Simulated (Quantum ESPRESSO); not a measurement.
**Fixed-spin-moment curve of MnPd**

Wanted: E(M) for MnPd from a parallel start.

Main program and level: Quantum ESPRESSO 7.5; PBE; plane waves with GBRV 1.5 PBE potentials, no spin-orbit coupling.

Most raw output is cut from this account.

### Step 1. Set-up

The structure is tetragonal, space group P4/mmm (No. 123). Conventional cell: a = 2.877 Å, b = 2.877 Å, c = 3.585 Å, α = 90.00°, β = 90.00°, γ = 90.00°. Nearest to Mn lie 8 Pd at 2.71 Å and 4 Mn at 2.88 Å. Nearest to Pd lie 8 Mn at 2.71 Å and 4 Pd at 2.88 Å. Farther neighbours are not listed.

Structure file:

```cif
data_structure
_symmetry_space_group_name_H-M 'P 1'
_symmetry_Int_Tables_number 1
_cell_length_a 2.8770
_cell_length_b 2.8770
_cell_length_c 3.5850
_cell_angle_alpha 90.000
_cell_angle_beta 90.000
_cell_angle_gamma 90.000
_cell_volume 29.67
loop_
_atom_site_label
_atom_site_type_symbol
_atom_site_fract_x
_atom_site_fract_y
_atom_site_fract_z
_atom_site_occupancy
Mn1 Mn 0.00000 0.00000 0.00000 1
Pd2 Pd 0.50000 0.50000 0.50000 1
```

The cell comes from the Crystallography Open Database.

### Step 2. The free run

pw.in

```
&CONTROL
  calculation = 'scf'
  prefix = 'pwscf'
  outdir = './tmp'
  pseudo_dir = './pseudo'
  disk_io = 'nowf'
/
&SYSTEM
  ibrav = 0
  celldm(1) = 8
  nat = 2
  ntyp = 2
  ecutwfc = 40
  ecutrho = 280
  nbnd = 24
  occupations = 'smearing'
  smearing = 'fd'
  degauss = 0.00734986
  nspin = 2
  starting_magnetization(1) = 0.2333
  starting_magnetization(2) = 0
/
&ELECTRONS
  conv_thr = 4d-09
  electron_maxstep = 150
  mixing_beta = 0.3
/
ATOMIC_SPECIES
Mn     54.9380 mn_pbe_v1.5.uspp.F.UPF
Pd    106.4200 pd_pbe_v1.4.uspp.F.UPF
CELL_PARAMETERS alat
   0.6795927575685    0.0000000000000    0.0000000000000
   0.0000000000000    0.6795927575685    0.0000000000000
   0.0000000000000    0.0000000000000    0.8468335195979
ATOMIC_POSITIONS crystal
Mn      0.0000000000    0.0000000000    0.0000000000
Pd      0.5000000000    0.5000000000    0.5000000000
K_POINTS automatic
10 10 10 0 0 0
```

On the command line:

```sh
$ OMP_NUM_THREADS=1 mpirun -n 2 pw.x -nk 2 -in pw.in > pw.out
```

Run time: 74 s. Hardware: 2 MPI ranks of Arm Neoverse N1, shared host; peak memory 0.24 GiB.

Spin moment in the atom's sphere by atom:

```csv
atom,spin moment in the atom's sphere (μB)
Mn1,3.89
Pd2,0.36
```

This step gave:

```yaml
smearing_term_ts: 0.03091 eV
magnetization: 4.345 μB
absolute_magnetization: 4.446 μB
final_state: ferromagnetic
```

### Step 3. Moment fixed at 0 μB

The two spin channels are filled to separate Fermi energies, so that the total moment meets the target. Half of the up one less the down one is the slope dE/dM.

pw.in, as its differences from that of step 2:

```diff
@@ -14,3 +14,3 @@
   ecutrho = 280
-  nbnd = 24
+  nbnd = 26
   occupations = 'smearing'
@@ -19,4 +19,5 @@
   nspin = 2
-  starting_magnetization(1) = 0.2333
+  starting_magnetization(1) = 0.0117
   starting_magnetization(2) = 0
+  tot_magnetization = 0
 /
```

Elapsed: 2.1 min, on 2 MPI ranks; peak memory 0.24 GiB; 4.3 min of CPU time.

Read from the output:

```
magnetization                                 : 0 μB
absolute magnetization                        : 0 μB
half the difference of the two Fermi energies : -0.1 meV
largest moment                                : 0 μB
```

### Step 4. Moment fixed at 0.733 μB

pw.in, as its differences from that of step 3:

```diff
@@ -19,5 +19,5 @@
   nspin = 2
-  starting_magnetization(1) = 0.0117
+  starting_magnetization(1) = 0.0489
   starting_magnetization(2) = 0
-  tot_magnetization = 0
+  tot_magnetization = 0.733
 /
```

Elapsed: 1.9 min, on 2 MPI ranks; peak memory 0.24 GiB.

Spin moment in the atom's sphere by atom:

```csv
atom,spin moment in the atom's sphere (μB)
Mn1,0.851
Pd2,-0.093
```

Read from the output:

| Property | Result |
| --- | --- |
| magnetization | 0.733 μB |
| absolute magnetization | 1.032 μB |
| half the difference of the two Fermi energies | -229.5 meV |

### Step 5. Moment fixed at 1.467 μB

pw.in, as its differences from that of step 4:

```diff
@@ -19,5 +19,5 @@
   nspin = 2
-  starting_magnetization(1) = 0.0489
+  starting_magnetization(1) = 0.0978
   starting_magnetization(2) = 0
-  tot_magnetization = 0.733
+  tot_magnetization = 1.467
 /
```

It took 89 s on 2 MPI ranks; peak memory 0.24 GiB; 3 min of CPU time.

This step gave:

```yaml
magnetization: 1.467 μB
absolute_magnetization: 1.757 μB
half_the_difference_of_the_two_fermi_energies: -295.8 meV
largest_moment: 1.567 μB
```

### Step 6. E(M)

The runs not shown differ in the target, the start and the number of states alone. The point at 4.35 μB is the free run, entered with slope zero.

Energy over the lowest against total spin moment:

```csv
total spin moment (μB a cell),energy over the lowest (meV a cell)
0.00,1291
0.73,1179
1.47,982
2.20,750
2.93,476
3.67,175
4.35,0
4.40,1.91
5.13,346
5.87,1346
```

Table of dE/dM by total spin moment:

```
total spin moment (μB a cell)  dE/dM (meV/μB)
                         0.00          -0.117
                         0.73            -230
                         1.47            -296
                         2.20            -339
                         2.93            -409
                         3.67            -382
                         4.35               0
                         4.40            68.6
                         5.13             901
                         5.87            1791
```

The largest site moment by total spin moment:

| total spin moment (μB a cell) | largest site moment (μB) |
| --- | --- |
| 0.00 | 8.7e-5 |
| 0.73 | 0.851 |
| 1.47 | 1.57 |
| 2.20 | 2.23 |
| 2.93 | 2.90 |
| 3.67 | 3.47 |
| 4.35 | 3.89 |
| 4.40 | 3.92 |
| 5.13 | 4.21 |
| 5.87 | 4.44 |

### Step 7. Outcome

* moment of the free run: 4.35 μB a cell
* energy at zero total moment: 1291 meV a cell over the lowest
* ΔE/ΔM² from the lowest point to 5.13 and to 3.67 μB: 557 and 380 meV/μB²

What this shows: At zero total moment the site moments vanish, so the 1291 meV a cell is the energy of forming them. The points show one minimum alone. The cell holds one seeded atom, so opposed orders, which may lie lower, cannot form in it. Energies are free energies at an electronic temperature of 1160 K, which lowers moments and differences where the moments are itinerant.

[Logs and program files are shortened in this print: banners, set-up blocks, solver, clock and traceback lines can be left out without a mark of their own.]

[Logs are printed without paths, hosts, clocks, repeated set-up lines and the standing remarks that a program may print on its own settings, such as how far it seeks lower states.]

[Hosts, paths, dates, database ids (printed as entryN), source tags and the programs' standing remarks are cut or masked in the printed files.]

[Where a cell is said to come from a database of computed structures, the database is the Materials Project.]
